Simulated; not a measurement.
**Sc_B (0) in a 54-atom cell of BP (F-43m)**

Wanted: the geometry of Sc_B at charge 0 in BP (F-43m), and the states that it brings. We take a cell of 54 host atoms with 1 B taken out and 1 Sc put in.

Method: plane-wave PAW DFT, r2SCAN; relaxation and single points of a defect supercell.

**1. Set-up**

The cell holds 54 atoms: 26 B, 27 P and 1 Sc. Cell: a = 9.623 Å, b = 9.623 Å, c = 9.623 Å, α = 60.0°, β = 60.0°, γ = 60.0°. It derives from BP (space group F-43m). Nearest the centre at fractional (0.667, 0.333, 0.667): Sc47 at 0.00 Å, P22 at 1.96 Å, P40 at 1.96 Å, P24 at 1.96 Å, P28 at 1.96 Å, B41 at 3.21 Å, B35 at 3.21 Å, B29 at 3.21 Å.

Known beforehand: the electronic dielectric constant, 9.31, and the static one, 9.42, computed on the host (DFPT, PBEsol, on the r2SCAN cell), and a cell off the functional's own equilibrium shifts the ionic part.

The cell's shortest repeat is 9.6 Å.

**2. Relaxing the atoms, r2SCAN**

Random displacements of about 0.05 Å break the site symmetry at the start, so that the relaxation can reach a distorted minimum if there is one. Forces are taken on a 2×2×2 shifted mesh.

File q0.relax/input.yaml:

```yaml
crystal:
  lattice:
    - [0.0, 6.80455623, 6.80455623]
    - [6.80455623, 0.0, 6.80455623]
    - [6.80455623, 6.80455623, 0.0]
  atoms:
    - { symbol: B, position: [0.0, 0.0, 0.0] }
    - { symbol: P, position: [0.25, 0.25, 0.25] }
    - { symbol: B, position: [0.0, 0.0, 0.33333333] }
    - { symbol: P, position: [0.25, 0.25, 0.58333333] }
    - { symbol: B, position: [0.0, 0.0, 0.66666667] }
    - { symbol: P, position: [0.25, 0.25, 0.91666667] }
    - { symbol: B, position: [0.0, 0.33333333, 0.0] }
    - { symbol: P, position: [0.25, 0.58333333, 0.25] }
    - { symbol: B, position: [0.0, 0.33333333, 0.33333333] }
    - { symbol: P, position: [0.25, 0.58333333, 0.58333333] }
    - { symbol: B, position: [0.0, 0.33333333, 0.66666667] }
    - { symbol: P, position: [0.25, 0.58333333, 0.91666667] }
    - { symbol: B, position: [0.0, 0.66666667, 0.0] }
    - { symbol: P, position: [0.25, 0.91666667, 0.25] }
    - { symbol: B, position: [0.0, 0.66666667, 0.33333333] }
    - { symbol: P, position: [0.25, 0.91666667, 0.58333333] }
    - { symbol: B, position: [0.0, 0.66666667, 0.66666667] }
    - { symbol: P, position: [0.25, 0.91666667, 0.91666667] }
    - { symbol: B, position: [0.33333333, 0.0, 0.0] }
    - { symbol: P, position: [0.58333333, 0.25, 0.25] }
    - { symbol: B, position: [0.33333333, 0.0, 0.33333333] }
    - { symbol: P, position: [0.58333333, 0.25, 0.58333333] }
    - { symbol: B, position: [0.33333333, 0.0, 0.66666667] }
    - { symbol: P, position: [0.58333333, 0.25, 0.91666667] }
    - { symbol: B, position: [0.33333333, 0.33333333, 0.0] }
    - { symbol: P, position: [0.58333333, 0.58333333, 0.25] }
    - { symbol: B, position: [0.33333333, 0.33333333, 0.33333333] }
    - { symbol: P, position: [0.58333333, 0.58333333, 0.58333333] }
    - { symbol: B, position: [0.33333333, 0.33333333, 0.66666667] }
    - { symbol: P, position: [0.58333333, 0.58333333, 0.91666667] }
    - { symbol: B, position: [0.33333333, 0.66666667, 0.0] }
    - { symbol: P, position: [0.58333333, 0.91666667, 0.25] }
    - { symbol: B, position: [0.33333333, 0.66666667, 0.33333333] }
    - { symbol: P, position: [0.58333333, 0.91666667, 0.58333333] }
    - { symbol: B, position: [0.33333333, 0.66666667, 0.66666667] }
    - { symbol: P, position: [0.58333333, 0.91666667, 0.91666667] }
    - { symbol: B, position: [0.66666667, 0.0, 0.0] }
    - { symbol: P, position: [0.91666667, 0.25, 0.25] }
    - { symbol: B, position: [0.66666667, 0.0, 0.33333333] }
    - { symbol: P, position: [0.91666667, 0.25, 0.58333333] }
    - { symbol: B, position: [0.66666667, 0.0, 0.66666667] }
    - { symbol: P, position: [0.91666667, 0.25, 0.91666667] }
    - { symbol: B, position: [0.66666667, 0.33333333, 0.0] }
    - { symbol: P, position: [0.91666667, 0.58333333, 0.25] }
    - { symbol: B, position: [0.66666667, 0.33333333, 0.33333333] }
    - { symbol: P, position: [0.91666667, 0.58333333, 0.58333333] }
    - { symbol: Sc, position: [0.66666667, 0.33333333, 0.66666667] }
    - { symbol: P, position: [0.91666667, 0.58333333, 0.91666667] }
    - { symbol: B, position: [0.66666667, 0.66666667, 0.0] }
    - { symbol: P, position: [0.91666667, 0.91666667, 0.25] }
    - { symbol: B, position: [0.66666667, 0.66666667, 0.33333333] }
    - { symbol: P, position: [0.91666667, 0.91666667, 0.58333333] }
    - { symbol: B, position: [0.66666667, 0.66666667, 0.66666667] }
    - { symbol: P, position: [0.91666667, 0.91666667, 0.91666667] }
  host:
    repeats: [3, 3, 3]
    atoms:
      - { symbol: B, position: [0.0, 0.0, 0.0] }
      - { symbol: P, position: [0.75, 0.75, 0.75] }
basis:
  ecutwfc: 500
  xc_grid: 2
hamiltonian:
  xc: r2scan
  pseudopotentials: { kind: paw, paw: { folder: soft_1 } }
kpoints:
  mp_grid: { grid: [2, 2, 2], shift: [0.5, 0.5, 0.5] }
scf:
  occupations: { method: fixed }
  max_iter: 60
output:
  forces: true
  charged_corrections:
    epsilon: 9.31
    static_epsilon: 9.42
    defect_position: [0.666667, 0.333333, 0.666667]
relax:
  f_tol: 0.02
  max_steps: 80
  random_displacement: { amplitude: 0.05, seed: 6037 }
checkpoint:
  write: "../q0.relax.run"
  compress: false
  write_wavefunctions: true
  write_every: 100000
```

Launch:

```
$ dft run input.yaml --threads 4 --pin off --max-ram 7536MiB --backend cpu --events-out ev --progress --plain --runs-dir out
```

Numbers of over 12 decimals in the logs are rounded to 6 here.

Log:

```text
[... repeated set-up lines and file paths are left out, and long positions are rounded to six places ...]
Engine: dft, aarch64-unknown-linux-gnu
Pseudopotentials: kind: paw
Pseudopotential: B, paw, valence charge 3, recommended cutoff 500 eV (meta_gga), soft_1/B.paw
Pseudopotential: P, paw, valence charge 5, recommended cutoff 500 eV (meta_gga), soft_1/P.paw
Pseudopotential: Sc, paw, valence charge 11, recommended cutoff 500 eV (meta_gga), soft_1/Sc.paw
Functional definition: r2SCAN
  parameter k0 = 0.174
  parameter k1 = 0.065
  parameter a1 = 4.9479
  exchange = r2scan_x(k0 = k0, k1 = k1, a1 = a1)
  correlation = r2scan_c
Crystal: 54 atoms, lattice volume = 630.129 Å³
Basis set: ecut = 500 eV, 16049 PW (Γ), exchange–correlation on 144×144×144 points (8 copies of the dense FFT grid, shifted against one another)
Bands: 166, of which v1, the nominal top of the filled ones, is band 112 counted from 1 (111 counted from 0)
Symmetry: 1 space group operations
k-points: 4 of 8 (time reversal used)
Non-local potential: B, projectors of the file, l = 0: 2, l = 1: 2, l = 2: 1
Non-local potential: P, projectors of the file, l = 0: 2, l = 1: 2, l = 2: 1
Non-local potential: Sc, projectors of the file, l = 0: 3, l = 1: 2, l = 2: 3, l = 3: 1
PAW form: soft (Blöchl's): semilocal exchange-correlation on the pseudo side does not see the compensation charge
PAW frozen core: B, regenerated for the run's functional (the file was generated under x = pbe(κ = 0.804, μ = 0.219515), c = pbe(β = 0.066725))
PAW frozen core: P, regenerated for the run's functional (the file was generated under x = pbe(κ = 0.804, μ = 0.219515), c = pbe(β = 0.066725))
PAW frozen core: Sc, regenerated for the run's functional (the file was generated under x = pbe(κ = 0.804, μ = 0.219515), c = pbe(β = 0.066725))
PAW one-centre angular grid: B, 302 points (default); XC on 223 of its mesh's 2233 points in the sphere
PAW one-centre angular grid: P, 302 points (default); XC on 160 Gauss nodes
PAW one-centre angular grid: Sc, 590 points (default); XC on 224 Gauss nodes
Initial density: superposition of atomic densities (chi_scale 0.1, normalization cell, long waves kept (reshape's long-wave potential 0.11 eV rms))
Initial wavefunctions: pseudopotential atomic-orbital guess
Functional: x = r2scan, c = r2scan; τ floored in thin density (d = 2e-4 eV/Å³)
SCF iter   1: F=—  HF=-26743.829685 eV  |F-HF|=—  |Δ(HF+E_count)|=         —  Δρ=1.19e-1  dr2=2.17e2  dr2_τ=8.33e0  ethr=3.10e-3  ⟨swp⟩=5.5  Hψ=2607  notcnv=0  defer=208
preconditioner: auto → Resta (q_TF=auto, 2.296 Å⁻¹)  ε∞=4.7  [insulator: Δε(μ)=0.136 eV  Ē_g=11.333 eV  n_scr=136 (ndim 8)  ℏωp=21.7 eV  f_vac=0.000  ε∞_Penn≈4.7]
SCF iter   2: F=—  HF=-26730.720207 eV  |F-HF|=—  |Δ(HF+E_count)|=    1.31e1  Δρ=6.89e-2  dr2=5.12e1  dr2_τ=4.32e0  ethr=3.10e-3  ⟨swp⟩=4.8  Hψ=1700  notcnv=0  defer=204
SCF iter   3: F=—  HF=-26723.125031 eV  |F-HF|=—  |Δ(HF+E_count)|=    7.60e0  Δρ=3.86e-2  dr2=1.06e1  dr2_τ=1.55e-1  ethr=3.10e-3  ⟨swp⟩=4.2  Hψ=1216  notcnv=0  defer=204
SCF iter   4: F=—  HF=-26722.808157 eV  |F-HF|=—  |Δ(HF+E_count)|=   3.17e-1  Δρ=2.44e-2  dr2=7.29e0  dr2_τ=2.48e-1  ethr=3.10e-3  ⟨swp⟩=3.0  Hψ=1169  notcnv=0  defer=208
SCF iter   5: F=—  HF=-26721.662304 eV  |F-HF|=—  |Δ(HF+E_count)|=    1.15e0  Δρ=4.84e-3  dr2=4.98e-1  dr2_τ=6.89e-3  ethr=3.10e-3  ⟨swp⟩=3.2  Hψ=1167  notcnv=0  defer=203
SCF iter   6: F=—  HF=-26721.595026 eV  |F-HF|=—  |Δ(HF+E_count)|=   6.73e-2  Δρ=1.85e-3  dr2=6.42e-2  dr2_τ=6.33e-4  ethr=2.22e-4  ⟨swp⟩=4.0  Hψ=558  notcnv=0  defer=208
SCF iter   7: F=—  HF=-26721.586983 eV  |F-HF|=—  |Δ(HF+E_count)|=   8.04e-3  Δρ=3.63e-4  dr2=1.09e-3  dr2_τ=3.65e-5  ethr=2.87e-5  ⟨swp⟩=4.2  Hψ=949  notcnv=0  defer=208
SCF iter   8: F=—  HF=-26721.586750 eV  |F-HF|=—  |Δ(HF+E_count)|=   2.33e-4  Δρ=1.65e-4  dr2=3.48e-4  dr2_τ=9.47e-6  ethr=4.88e-7  ⟨swp⟩=3.0  Hψ=1308  notcnv=0  defer=208
SCF iter   9: F=—  HF=-26721.586691 eV  |F-HF|=—  |Δ(HF+E_count)|=   5.96e-5  Δρ=4.29e-5  dr2=2.16e-5  dr2_τ=4.57e-7  ethr=1.55e-7  ⟨swp⟩=3.0  Hψ=940  notcnv=0  defer=208
SCF iter  10: F=-26721.586687 eV  HF=-26721.586687 eV  |F-HF|=1.49e-7  |Δ(HF+E_count)|=   3.64e-6  Δρ=4.93e-6  dr2=2.90e-7  dr2_τ=1.32e-8  ethr=4.46e-9  ⟨swp⟩=6.0  Hψ=1962  notcnv=0
SCF 1 converged in 10 iterations: F = -26721.586687 eV  dr2 = 2.90e-7
  greatest PAW one-centre occupation: 0.998 electrons in one spin orbital (limit 2), on the Sc atom at site 46 (counted from 0), in its partial waves of l = 0
relax step   1: F+E_penalty+E_count = -26721.58668699 eV  Δ(F+E_penalty+E_count) = +0.000e0 eV  max|allowed force component| = 8.926e0 eV/Å  Δτ_max = 0.0000 Å  (10 SCF iters, dr2 threshold 1.00e-5 eV, accepted)
[... the SCF cycles and remarks between the steps are left out from here to the last step ...]
relax step   2: F+E_penalty+E_count = -26727.88351986 eV  Δ(F+E_penalty+E_count) = -6.297e0 eV  max|allowed force component| = 3.779e0 eV/Å  Δτ_max = 0.1949 Å  (5 SCF iters, dr2 threshold 1.00e-4 eV, accepted)
relax step   3: F+E_penalty+E_count = -26730.00709855 eV  Δ(F+E_penalty+E_count) = -2.124e0 eV  max|allowed force component| = 2.763e-1 eV/Å  Δτ_max = 0.2000 Å  (6 SCF iters, dr2 threshold 1.00e-4 eV, accepted)
relax step   4: F+E_penalty+E_count = -26730.03885063 eV  Δ(F+E_penalty+E_count) = -3.175e-2 eV  max|allowed force component| = 6.400e-2 eV/Å  Δτ_max = 0.0240 Å  (5 SCF iters, dr2 threshold 4.77e-6 eV, accepted)
relax step   5: F+E_penalty+E_count = -26730.04058697 eV  Δ(F+E_penalty+E_count) = -1.736e-3 eV  max|allowed force component| = 3.187e-2 eV/Å  Δτ_max = 0.0062 Å  (5 SCF iters, accepted)
relax step   6: F+E_penalty+E_count = -26730.04185065 eV  Δ(F+E_penalty+E_count) = -1.264e-3 eV  max|allowed force component| = 3.013e-2 eV/Å  Δτ_max = 0.0137 Å  (6 SCF iters, accepted)
relax step   7: F+E_penalty+E_count = -26730.04617103 eV  Δ(F+E_penalty+E_count) = -4.320e-3 eV  max|allowed force component| = 5.237e-2 eV/Å  Δτ_max = 0.0443 Å  (7 SCF iters, accepted)
relax step   8: F+E_penalty+E_count = -26730.05369987 eV  Δ(F+E_penalty+E_count) = -7.529e-3 eV  max|allowed force component| = 1.577e-1 eV/Å  Δτ_max = 0.0833 Å  (6 SCF iters, dr2 threshold 2.45e-6 eV, accepted)
relax step   9: F+E_penalty+E_count = -26730.07282453 eV  Δ(F+E_penalty+E_count) = -1.912e-2 eV  max|allowed force component| = 5.747e-1 eV/Å  Δτ_max = 0.1956 Å  (6 SCF iters, dr2 threshold 2.49e-5 eV, accepted)
relax step  10: F+E_penalty+E_count = -26730.09657160 eV  Δ(F+E_penalty+E_count) = -2.375e-2 eV  max|allowed force component| = 6.844e-1 eV/Å  Δτ_max = 0.1580 Å  (6 SCF iters, dr2 threshold 1.00e-4 eV, accepted)
[...]
relax step  21: F+E_penalty+E_count = -26730.15930700 eV  Δ(F+E_penalty+E_count) = -2.179e-4 eV  max|allowed force component| = 1.763e-2 eV/Å  Δτ_max = 0.0186 Å  (6 SCF iters, accepted)
relax step  22: F+E_penalty+E_count = -26730.16010090 eV  Δ(F+E_penalty+E_count) = -7.939e-4 eV  max|allowed force component| = 3.290e-2 eV/Å  Δτ_max = 0.0353 Å  (7 SCF iters, accepted)
relax step  23: F+E_penalty+E_count = -26730.16422019 eV  Δ(F+E_penalty+E_count) = -4.119e-3 eV  max|allowed force component| = 1.069e-1 eV/Å  Δτ_max = 0.0840 Å  (6 SCF iters, dr2 threshold 1.08e-6 eV, accepted)
relax step  24: F+E_penalty+E_count = -26730.17517823 eV  Δ(F+E_penalty+E_count) = -1.096e-2 eV  max|allowed force component| = 1.687e-1 eV/Å  Δτ_max = 0.1037 Å  (6 SCF iters, dr2 threshold 1.14e-5 eV, accepted)
relax step  25: F+E_penalty+E_count = -26730.18307300 eV  Δ(F+E_penalty+E_count) = -7.895e-3 eV  max|allowed force component| = 4.967e-1 eV/Å  Δτ_max = 0.1942 Å  (5 SCF iters, dr2 threshold 2.85e-5 eV, accepted)
relax step  26: F+E_penalty+E_count = -26730.20607828 eV  Δ(F+E_penalty+E_count) = -2.301e-2 eV  max|allowed force component| = 1.945e-1 eV/Å  Δτ_max = 0.0191 Å  (4 SCF iters, dr2 threshold 1.00e-4 eV, accepted)
relax step  27: F+E_penalty+E_count = -26730.26144508 eV  Δ(F+E_penalty+E_count) = -5.537e-2 eV  max|allowed force component| = 1.963e-1 eV/Å  Δτ_max = 0.1852 Å  (6 SCF iters, dr2 threshold 5.80e-6 eV, accepted)
relax step  28: F+E_penalty+E_count = -26730.27806303 eV  Δ(F+E_penalty+E_count) = -1.662e-2 eV  max|allowed force component| = 3.928e-1 eV/Å  Δτ_max = 0.1700 Å  (6 SCF iters, dr2 threshold 5.91e-6 eV, accepted)
relax step  29: F+E_penalty+E_count = -26730.34961098 eV  Δ(F+E_penalty+E_count) = -7.155e-2 eV  max|allowed force component| = 4.556e-1 eV/Å  Δτ_max = 0.1943 Å  (6 SCF iters, dr2 threshold 1.00e-4 eV, accepted)
relax step  30: F+E_penalty+E_count = -26730.42640047 eV  Δ(F+E_penalty+E_count) = -7.679e-2 eV  max|allowed force component| = 4.132e-2 eV/Å  Δτ_max = 0.0982 Å  (5 SCF iters, dr2 threshold 1.00e-4 eV, accepted)
relax step  31: F+E_penalty+E_count = -26730.42640367 eV  Δ(F+E_penalty+E_count) = -3.201e-6 eV  max|allowed force component| = 4.109e-2 eV/Å  Δτ_max = 0.0000 Å  (4 SCF iters, accepted)
SCF iter   1: F=—  HF=-26730.426865 eV  |F-HF|=—  |Δ(HF+E_count)|=         —  Δρ=3.62e-4  dr2=1.02e-3  dr2_τ=1.26e-3  ethr=2.14e-6  ⟨swp⟩=5.0  Hψ=1350  notcnv=0  defer=208
SCF iter   2: F=—  HF=-26730.427423 eV  |F-HF|=—  |Δ(HF+E_count)|=   5.57e-4  Δρ=1.92e-4  dr2=1.87e-4  dr2_τ=4.29e-6  ethr=4.54e-7  ⟨swp⟩=2.0  Hψ=1144  notcnv=0  defer=208
SCF iter   3: F=—  HF=-26730.427403 eV  |F-HF|=—  |Δ(HF+E_count)|=   2.00e-5  Δρ=4.50e-5  dr2=1.57e-5  dr2_τ=8.40e-7  ethr=8.35e-8  ⟨swp⟩=2.0  Hψ=921  notcnv=0  defer=208
SCF iter   4: F=—  HF=-26730.427195 eV  |F-HF|=—  |Δ(HF+E_count)|=   2.08e-4  Δρ=1.75e-5  dr2=2.39e-6  dr2_τ=1.38e-7  ethr=7.00e-9  ⟨swp⟩=3.0  Hψ=940  notcnv=0  defer=208
SCF iter   5: F=-26730.427195 eV  HF=-26730.427195 eV  |F-HF|=3.81e-8  |Δ(HF+E_count)|=   3.55e-8  Δρ=4.33e-6  dr2=8.98e-8  dr2_τ=5.45e-9  ethr=4.46e-11  ⟨swp⟩=4.5  Hψ=2325  notcnv=0
SCF 32 converged in 5 iterations: F = -26730.427195 eV  dr2 = 8.98e-8
relax step  32: F+E_penalty+E_count = -26730.42719517 eV  Δ(F+E_penalty+E_count) = -7.915e-4 eV  max|allowed force component| = 9.158e-3 eV/Å  Δτ_max = 0.0062 Å  (5 SCF iters, accepted)
NSCF: frozen V_eff on 4 k-points
the band table was solved once a step of the walk had ended and its energy, with any forces and stress, was formed, with the checks that follow a solve (3987 applications of the Hamiltonian). They found nothing against the state; [...]
iter 1 solved again at ethr=4.01e-11 eV; its pass at ethr=3.10e-3 eV (dr2=8.98e-8 eV) is discarded
SCF iter   1: F=—  HF=-26730.427195 eV  |F-HF|=—  |Δ(HF+E_count)|=         —  Δρ=4.33e-6  dr2=8.98e-8  dr2_τ=5.46e-9  ethr=4.01e-11  ⟨swp⟩=1.0  Hψ=1844  notcnv=0
SCF iter   2: F=-26730.427195 eV  HF=-26730.427195 eV  |F-HF|=1.74e-8  |Δ(HF+E_count)|=   2.83e-8  Δρ=2.71e-6  dr2=3.51e-8  dr2_τ=8.39e-10  ethr=4.01e-11  ⟨swp⟩=4.0  Hψ=1589  notcnv=0
SCF 33 converged in 2 iterations: F = -26730.427195 eV  dr2 = 3.51e-8
NSCF: frozen V_eff on 4 k-points
the band table was solved once a step of the walk had ended and its energy, with any forces and stress, was formed, with the checks that follow a solve (2490 applications of the Hamiltonian). They found nothing against the state; [...]
SCF converged after 2 iterations
Free energy (F): -26730.427195 eV
Harris-Foulkes:  -26730.427195 eV  (|F-HF|=1.74e-8)
Internal energy: -26730.427195 eV  (E = F + TS)
E sigma→0 (E₀):  -26730.427195 eV
Fermi energy:    9.728330 eV
--- Per-component energies (eV) ---
  E_band       = 397.659448
  E_kinetic    = 3449.770558
  E_local      = -2663.419669  (includes V_loc(G=0)·N_el)
  E_nonlocal   = 1187.876602
  E_hartree    = 885.311925
  E_xc         = -2800.861847
  E_vxc        = -3030.798554  (∫ρ·V_xc dr)
  E_paw        = -18353.982598  (= ΣΔE_a)
  E_vpaw       = -456.131349  (= ΣTr[D̂ρ^β])
  E_aug_tail   = 0.000027  (compensation charges beyond the density's cutoff)
  E_vtau       = 139.737762  (kinetic-family band-sum trace: ∫τ·v_τ [+ j·A + Jᵃ·Aᵃ] dr)
  E_ewald      = -8431.951463
  E_core_change = -3.170730  (= ΣΔE_core)
  E_smearing   = -0.000000  (= −TS)
  E_closure    = -0.000000  (closes the sum)
  Σ components = -26730.427195   (vs F -26730.427195, Δ=0.00e0)
--- Forces (eV/Å), atoms counted from 1 ---
  atom   1  B     -0.00127135     0.00012674    -0.00322796
  atom   2  P      0.00427650     0.00306522     0.00393242
  [... 19 atoms left out ...]
  atom  22  P      0.00373078     0.00450455     0.00065308
  [... 1 atom left out ...]
  atom  24  P     -0.00646913     0.00105394    -0.00026733
  atom  25  B     -0.00155050     0.00041949    -0.00088921
  [... 2 atoms left out ...]
  atom  28  P      0.00254575    -0.00294258     0.00274974
  atom  29  B     -0.00469553    -0.00160183     0.00344695
  [... 5 atoms left out ...]
  atom  35  B     -0.00034359    -0.00216263    -0.00016144
  [... 4 atoms left out ...]
  atom  40  P      0.00108606     0.00150787    -0.00312936
  atom  41  B      0.00461929    -0.00243367     0.00631383
  [... 3 atoms left out ...]
  atom  45  B      0.00205789    -0.00094652    -0.00482857
  [... 1 atom left out ...]
  atom  47  Sc    -0.00509030    -0.00177685    -0.00420850
  [... 7 atoms left out ...]
  max |Σ_I F_I| component: 2.74e-3 eV/Å
--- Band table (eV) ---
  k-point 0: bands = ["-40.3046", "-18.2704", "-18.2699", "-18.0892", [... 158 left out ...] "15.7471", "15.9568", "16.0865", "16.1244"]
  k-point 1: bands = ["-40.3046", "-18.2704", "-18.2699", "-18.0892", [... 158 left out ...] "15.7558", "15.7731", "15.8471", "15.9320"]
  [... further k-points left out ...]
--- Relaxed structure (32 steps of the walk, 32 accepted, 0 SCFs on fresh bases) ---
  F+E_penalty+E_count = -26730.42719517 eV   max|allowed force component| = 9.158e-3 eV/Å
  atoms:
    - { symbol: B, position: [-0.000214, 0.004764, -0.001220] }
    - { symbol: P, position: [0.248237, 0.253924, 0.247231] }
    [... 19 atoms left out ...]
    - { symbol: P, position: [0.559913, 0.247168, 0.558884] }
    [... 1 atom left out ...]
    - { symbol: P, position: [0.560150, 0.247161, 0.966911] }
    - { symbol: B, position: [0.323291, 0.339379, 0.004529] }
    [... 2 atoms left out ...]
    - { symbol: P, position: [0.591038, 0.561635, 0.590056] }
    - { symbol: B, position: [0.323209, 0.339261, 0.665959] }
    [... 5 atoms left out ...]
    - { symbol: B, position: [0.340591, 0.662274, 0.665126] }
    [... 4 atoms left out ...]
    - { symbol: P, position: [0.967867, 0.247156, 0.559167] }
    - { symbol: B, position: [0.661696, 0.000145, 0.660697] }
    [... 3 atoms left out ...]
    - { symbol: B, position: [0.666961, 0.339273, 0.322194] }
    [... 1 atom left out ...]
    - { symbol: Sc, position: [0.707635, 0.211817, 0.706682] }
    [... 7 atoms left out ...]
```

Elapsed: 11 min, on 4 threads of Arm Neoverse V1, shared host; peak memory 3.1 GiB.

Step by step (22 of 32):

| step | energy less that of the first step (eV) | largest force component (eV/Å) |
| --- | --- | --- |
| 1 | 0.0000 | 8.9256 |
| 2 | -6.2968 | 3.7790 |
| 4 | -8.4522 | 0.0640 |
| 5 | -8.4539 | 0.0319 |
| 7 | -8.4595 | 0.0524 |
| 8 | -8.4670 | 0.1577 |
| 10 | -8.5099 | 0.6844 |
| 11 | -8.5701 | 0.0972 |
| 13 | -8.5723 | 0.0091 |
| 14 | -8.5723 | 0.0038 |
| 16 | -8.5723 | 0.0016 |
| 17 | -8.5723 | 0.0014 |
| 19 | -8.5723 | 0.0059 |
| 20 | -8.5724 | 0.0102 |
| 22 | -8.5734 | 0.0329 |
| 23 | -8.5775 | 0.1069 |
| 25 | -8.5964 | 0.4967 |
| 26 | -8.6194 | 0.1945 |
| 28 | -8.6914 | 0.3928 |
| 29 | -8.7629 | 0.4556 |
| 31 | -8.8397 | 0.0411 |
| 32 | -8.8405 | 0.0092 |

The atoms that moved most (Å, from the sites as typed, ahead of the random displacement, the mean shift of all atoms taken out):

| atom | dx | dy | dz | length |
| --- | --- | --- | --- | --- |
| Sc47 | -0.551 | 0.550 | -0.551 | 0.954 |
| P22 | -0.182 | -0.327 | -0.182 | 0.416 |
| P24 | 0.326 | 0.183 | -0.180 | 0.415 |
| P40 | -0.180 | 0.182 | 0.326 | 0.415 |
| P28 | -0.098 | 0.097 | -0.098 | 0.169 |
| B43 | 0.076 | 0.033 | 0.041 | 0.092 |
| B11 | 0.041 | 0.033 | 0.076 | 0.092 |
| B41 | -0.036 | -0.076 | -0.036 | 0.091 |

The largest force component ends at 0.0092 eV/Å, within the tolerance of 0.02 eV/Å. The energy fell by 8.84 eV, counted from the randomly displaced start.

Neighbours of Sc47 at the end:

| atom | distance (Å) |
| --- | --- |
| P22 | 2.283 |
| P24 | 2.284 |
| P40 | 2.284 |
| B37 | 2.557 |
| B5 | 2.557 |
| B41 | 2.557 |
| P28 | 2.749 |
| P36 | 2.942 |
| P52 | 2.943 |
| P54 | 2.944 |

(Part 1 of 2 ends here.)

[Logs are printed without paths, hosts, clocks, repeated set-up lines and the standing remarks that a program may print on its own settings, such as how far it seeks lower states.]

[Hosts, paths, dates, database ids (printed as entryN), source tags and the programs' standing remarks are cut or masked in the printed files.]

[A defect's name tells the site on which it was built; relaxed atoms can leave that site.]

[For some hosts the program warned that the k-mesh of the response run may be too coarse for force constants and the static dielectric constant; such warnings are not shown here.]
